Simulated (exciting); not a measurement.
SrClF, space group P4/nmm, Cl K edge of atom 3, with 1 Sr at 3.07 Å, 4 Sr at 3.11 Å, 4 F at 3.23 Å and 4 Cl at 3.53 Å (13-fold, site symmetry 4mm); the tensor is averaged over the atoms equivalent by symmetry. Method: exciting, all-electron LAPW+lo, LDA, exchange and screened direct term (singlet BSE), 3×3×2 shifted k points, 50 conduction bands, |G+q| up to 3 bohr⁻¹, full RPA screening with nempty = 83, Lorentzian half width 0.45 eV.

```xyz
6
Lattice="4.1259 0.0000 0.0000 0.0000 4.1259 0.0000 0.0000 0.0000 6.9579" Properties=species:S:1:pos:R:3 pbc="T T T"
Sr    0.0000    2.0629    5.5559
Sr    2.0629    0.0000    1.4020
Cl    0.0000    2.0629    2.4847
Cl    2.0629    0.0000    4.4732
F     2.0629    2.0629    0.0000
F     0.0000    0.0000    0.0000
```

Energy from the Kohn–Sham onset, core level to the lowest empty state found on the meshes used; scaled to the maximum of the polarisation mean:

```tsv
E (eV)	curve 1	curve 2
-4.0	0.02	0.02
-3.5	0.02	0.03
-3.0	0.03	0.04
-2.5	0.04	0.05
-2.0	0.05	0.07
-1.5	0.08	0.12
-1.0	0.14	0.24
-0.5	0.30	0.59
0.0	0.67	1.11
0.5	1.05	0.82
1.0	0.62	0.57
1.5	0.38	0.42
2.0	0.32	0.33
2.5	0.33	0.26
3.0	0.31	0.21
3.5	0.27	0.18
4.0	0.28	0.16
4.5	0.28	0.17
5.0	0.23	0.15
5.5	0.21	0.13
6.0	0.17	0.12
6.5	0.16	0.15
7.0	0.13	0.16
7.5	0.10	0.15
8.0	0.09	0.16
8.5	0.09	0.19
9.0	0.12	0.20
9.5	0.15	0.16
10.0	0.12	0.13
10.5	0.11	0.10
11.0	0.15	0.11
11.5	0.18	0.13
12.0	0.20	0.14
12.5	0.24	0.14
13.0	0.22	0.14
13.5	0.17	0.16
14.0	0.11	0.15
14.5	0.08	0.14
15.0	0.07	0.13
15.5	0.07	0.15
16.0	0.06	0.18
16.5	0.06	0.17
17.0	0.07	0.14
17.5	0.09	0.13
18.0	0.09	0.12
18.5	0.09	0.13
19.0	0.11	0.13
```

The curves are the diagonal elements of Im ε for ε ∥ c and ⊥ c. Which is which?

Curve 1: ε ∥ c, maxima 0.5 eV (1.05), 4.0 eV (0.28) and 12.5 eV (0.24). Curve 2: ε ⊥ c, maxima 0.1 eV (1.12), 8.8 eV (0.21) and 16.2 eV (0.18); 1 lower ones aren't listed. A K edge probes the empty p states along ε, which follow the bonds' lengths and directions.

Measured cost of this study's runs, whether or not they are used above (exciting, LDA, LAPW, SrClF, 6 atoms), all on 4 MPI ranks of Arm Neoverse V1, shared host:

| run | k-mesh | empty bands | runs | wall time |
| --- | --- | --- | --- | --- |
| SCF | 4×4×2 | – | 2 | 44 to 48 s each |
| core-level BSE | 3×3×2 | 50 | 1 | 12 min |

Each time is that of one step. Some steps read the files of earlier runs, which need not all be listed here.

[Banner, clock and machine lines of the logs are left out without a mark of their own.]

[Logs are printed without paths, hosts, clocks, repeated set-up lines and the standing remarks that a program may print on its own settings, such as how far it seeks lower states.]

[Hosts, paths, dates, database ids (printed as entryN), source tags and the programs' standing remarks are cut or masked in the printed files.]
